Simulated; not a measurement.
# Ionisation potential and electron affinity of InSe (layers cut from the bulk crystal), part 2 of 2

Aim: where the band edges of InSe (layers cut from the bulk crystal) lie below the vacuum, level by level.

Density functionals and G0W0, plane waves, PAW, Coulomb interaction cut off across the vacuum. Known limits of the many-body steps: not at the basis limit; coarse mesh for a sheet; no spin-orbit coupling.

So far. Step 5 (PBE0, 6×6×1 mesh): The gap stands +1.43 eV against PBE. Step 6 (G0W0@PBE, 156 bands, 6×6×1 mesh): The gap on the mesh goes from 1.62 eV to 2.83 eV, a correction of +1.21 eV. Between the two edge states, bare exchange in place of the xc potential would open the gap by 5.31 eV, and correlation takes back 4.10 eV.

## (7) G0W0@PBE, 389 bands, 6×6×1 mesh

Level of this step: G0W0 on PBE, plane waves, PAW.

Bands and screening cutoff are moved together, since each hides the error of the other.

The input, input.yaml:

```yaml
crystal:
  lattice:
    - [4.0283608186, 0.0, 0.0]
    - [-2.0141804093, 3.4886628045, 0.0]
    - [0.0, 0.0, 34.0]
  atoms:
    - { symbol: Se, position: [0.3333333333, 0.6666666667, 0.4208345916] }
    - { symbol: In, position: [0.6666666667, 0.3333333333, 0.4589064024] }
    - { symbol: In, position: [0.6666666667, 0.3333333333, 0.5410935976] }
    - { symbol: Se, position: [0.3333333333, 0.6666666667, 0.5791654084] }
  periodic: [true, true, false]
kpoints:
  mp_grid: { grid: [6, 6, 1] }
hamiltonian:
  xc: pbe
scf:
  occupations: { method: fixed }
gw:
  n_empty_bands: 360
  ecut_chi: 48.0
  qp_bands: [v2, c2]
  qp_kpoints: band_edges
  screening: { model: contour_deformation }
```

On the command line:

```console
$ dft run input.yaml --threads 3 --pin off --max-ram 92160MiB --backend cuda --events-out ev --progress --plain --runs-dir out --devices 1 --max-vram 13GiB  # rebuilt from the run's record
```

Numbers of over 12 decimals in the logs are rounded to 6 here.

The log of the run:

```text
GPUs: using 1 of 1 available (devices: 1).
[...]
GPU FFT provider: cuFFT
GPU libraries: cuBLAS 13.8.2, cuFFT 12.4.0, cuSOLVER 12.3.4
Crystal: 4 atoms, lattice volume = 477.822 Å³
Basis set: ecut = 420 eV, 9353 PW (Γ)
Bands: 35, of which v1, the nominal top of the filled ones, is band 29 counted from 1 (28 counted from 0)
Symmetry: 12 space group operations
[...]
k-points: 7 of 36 (time reversal used)
[...]
1    31     -2.4825    -7.4130    -3.4383   -11.4969  0.7696    -1.8243    -1.8370  root
[...]
6    28     -7.2465   -16.8277     2.3570   -13.9260  0.7115    -7.8031    -7.7912  root
     6    29     -7.0576   -14.8603     1.4808   -12.7865  0.7482    -7.6604    -7.6506  root
     6    30     -3.4140    -6.9279    -2.9648   -10.3020  0.7740    -3.0008    -3.0047  root
     6    31     -2.8800   -10.3925    -3.2801   -14.5777  0.7612    -1.9514    -1.9749  root
[key lines of the parts left out:]
SCF converged after 7 iterations
Free energy (F): -22135.920506 eV
Fermi energy:    -5.989630 eV
```

The job ended after 31 s (1 × NVIDIA H100 80GB HBM3 (shared by 6 runs) with 3 threads of AMD EPYC 7R13 (Zen 3), shared host; peak memory 1.8 GiB; 42 s of CPU time).

This step gave:

```
bands summed                                 : 389
plane waves in the screening matrix          : 351
G0W0 gap on the mesh                         : 2.818 eV
k of the valence top                         : 0, 0.1667, 0
k of the conduction bottom                   : 0, 0, 0
starting gap on the mesh                     : 1.625 eV
least direct G0W0 gap on the computed points : 2.898 eV
```

Against the run with 6×6×1 mesh, 127 empty bands, screening to 24 eV, the gap moves by −0.017 eV.

## (8) G0W0@PBE, 805 bands, 6×6×1 mesh

input.yaml: that of step 7 with these lines changed.

```diff
@@ -17,5 +17,6 @@
   occupations: { method: fixed }
+  convergence: { dr2_threshold: 1.0e-10 }
 gw:
-  n_empty_bands: 360
-  ecut_chi: 48.0
+  n_empty_bands: 776
+  ecut_chi: 80.0
   qp_bands: [v2, c2]
```

The log of the run:

```text
GPUs: using 1 of 1 available (devices: 1).
[...]
GPU FFT provider: cuFFT
GPU libraries: cuBLAS 13.8.2, cuFFT 12.4.0, cuSOLVER 12.3.4
Crystal: 4 atoms, lattice volume = 477.822 Å³
Basis set: ecut = 420 eV, 9353 PW (Γ)
Bands: 35, of which v1, the nominal top of the filled ones, is band 29 counted from 1 (28 counted from 0)
Symmetry: 12 space group operations
[...]
k-points: 7 of 36 (time reversal used)
[...]
1    31     -2.4826    -7.4130    -3.6109   -11.4969  0.7685    -2.0034    -2.0096  root
[...]
6    28     -7.2465   -16.8278     2.1537   -13.9260  0.7078    -8.0190    -7.9945  root
     6    29     -7.0576   -14.8603     1.2710   -12.7865  0.7465    -7.8797    -7.8604  root
     6    30     -3.4140    -6.9279    -3.0834   -10.3020  0.7731    -3.1215    -3.1234  root
     6    31     -2.8801   -10.3925    -3.5421   -14.5777  0.7587    -2.2265    -2.2370  root
[key lines of the parts left out:]
SCF converged after 9 iterations
Free energy (F): -22135.920506 eV
Fermi energy:    -5.989695 eV
```

Wall time 35 s (1 × NVIDIA H100 80GB HBM3 (shared by 6 runs) with 3 threads); peak memory 2.9 GiB.

Numbers from this step:

| Quantity | Value |
| --- | --- |
| bands summed | 805 |
| plane waves in the screening matrix | 727 |
| G0W0 gap on the mesh | 2.832 eV |
| k of the valence top | 0, 0.1667, 0 |
| k of the conduction bottom | 0, 0, 0 |
| starting gap on the mesh | 1.625 eV |
| least direct G0W0 gap on the computed points | 2.899 eV |

Against the run with 6×6×1 mesh, 360 empty bands, screening to 48 eV, the gap moves by +0.014 eV.

## (9) G0W0@PBE, 1455 bands, 6×6×1 mesh

input.yaml: that of step 8 with these lines changed.

```diff
@@ -17,6 +17,5 @@
   occupations: { method: fixed }
-  convergence: { dr2_threshold: 1.0e-10 }
 gw:
-  n_empty_bands: 776
-  ecut_chi: 80.0
+  n_empty_bands: 1426
+  ecut_chi: 120.0
   qp_bands: [v2, c2]
```

The log of the run:

```text
GPUs: using 1 of 1 available (devices: 1).
[...]
GPU FFT provider: cuFFT
GPU libraries: cuBLAS 13.8.2, cuFFT 12.4.0, cuSOLVER 12.3.4
Crystal: 4 atoms, lattice volume = 477.822 Å³
Basis set: ecut = 420 eV, 9353 PW (Γ)
Bands: 35, of which v1, the nominal top of the filled ones, is band 29 counted from 1 (28 counted from 0)
Symmetry: 12 space group operations
[...]
k-points: 7 of 36 (time reversal used)
[...]
1    31     -2.4825    -7.4130    -3.7122   -11.4969  0.7682    -2.1073    -2.1108  root
[...]
6    28     -7.2465   -16.8277     2.0172   -13.9260  0.7066    -8.1673    -8.1309  root
     6    29     -7.0576   -14.8603     1.1490   -12.7865  0.7459    -8.0091    -7.9823  root
     6    30     -3.4140    -6.9279    -3.1630   -10.3020  0.7727    -3.2020    -3.2029  root
     6    31     -2.8800   -10.3925    -3.7063   -14.5777  0.7576    -2.3957    -2.4012  root
[key lines of the parts left out:]
SCF converged after 7 iterations
Free energy (F): -22135.920506 eV
Fermi energy:    -5.989630 eV
```

Wall time 2 min (1 × NVIDIA H100 80GB HBM3 (shared by 6 runs) with 3 threads); peak memory 5.4 GiB; 2.7 min of CPU time.

This step gave:

```
bands summed                                 : 1455
plane waves in the screening matrix          : 1489
G0W0 gap on the mesh                         : 2.826 eV
k of the valence top                         : 0, 0.1667, 0
k of the conduction bottom                   : 0, 0, 0
starting gap on the mesh                     : 1.625 eV
least direct G0W0 gap on the computed points : 2.888 eV
```

Against the run with 6×6×1 mesh, 776 empty bands, screening to 80 eV, the gap moves by −0.006 eV.

## (10) Edges on one scale

Energies in eV below the vacuum level of the top face. Times are wall times on 1 × NVIDIA H100 80GB HBM3 (shared by 6 runs) with 3 threads of AMD EPYC 7R13 (Zen 3), shared host, good to a factor of about two.

```csv
level,mesh,ionisation potential,electron affinity,difference,time
PBE,6×6×1,5.99,4.36,1.62,12 s
r2SCAN,6×6×1,6.29,4.24,2.05,7.4 s
HSE06,6×6×1,6.54,4.13,2.40,45 s
PBE0,6×6×1,6.89,3.83,3.06,31 s
"G0W0@PBE, 156 bands",6×6×1,6.22,3.38,2.83,15 s
"G0W0@PBE, 389 bands",6×6×1,6.50,3.68,2.82,31 s
"G0W0@PBE, 805 bands",6×6×1,6.72,3.89,2.83,35 s
"G0W0@PBE, 1455 bands",6×6×1,6.86,4.04,2.83,2 min
```

## (11) Summary of results

| Quantity | Value |
| --- | --- |
| PBE | IP 5.99 eV, EA 4.36 eV |
| r2SCAN | IP 6.29 eV, EA 4.24 eV |
| HSE06 | IP 6.54 eV, EA 4.13 eV |
| PBE0 | IP 6.89 eV, EA 3.83 eV |
| G0W0@PBE, 1455 bands (short of the band limit) | IP 6.86 eV, EA 4.04 eV |
| estimated G0W0 limit | IP 7.04 eV, EA 4.22 eV |
| known limits | not at the basis limit; coarse mesh for a sheet; no spin-orbit coupling |

In words: From 156 to 1455 bands the ionisation potential grows by +0.64 eV while the gap changes by −0.01 eV. A line in one over the bands estimates limits of 7.04 eV and 4.22 eV; the pair below gives 6.92 eV for the first, so the estimate is still climbing and is likely low. Against PBE, G0W0 at that limit moves the valence edge by −1.05 eV and the conduction edge by +0.15 eV. Absolute G0W0 levels, the valence edge above all, usually converge more slowly with bands than the gap, and all values hold for this one mesh. The mesh in the plane is coarse for a sheet; gap and any exciton binding can still move on denser ones. The many-body steps are scalar-relativistic: spin-orbit coupling is not in them.

[Paths, hosts, dates, memory and timing lines, banners, echoed tables and standing remarks are left out of the program output.]

[Logs are printed without paths, hosts, clocks, repeated set-up lines and the standing remarks that a program may print on its own settings, such as how far it seeks lower states.]

[Runs of the session that timed out or met a known fault of the program may be left out.]

[Cells called generated may have been cut or substituted from an entry of the Crystallography Open Database or the Materials Project.]

[Hosts, paths, dates, database ids (printed as entryN), source tags and the programs' standing remarks are cut or masked in the printed files.]
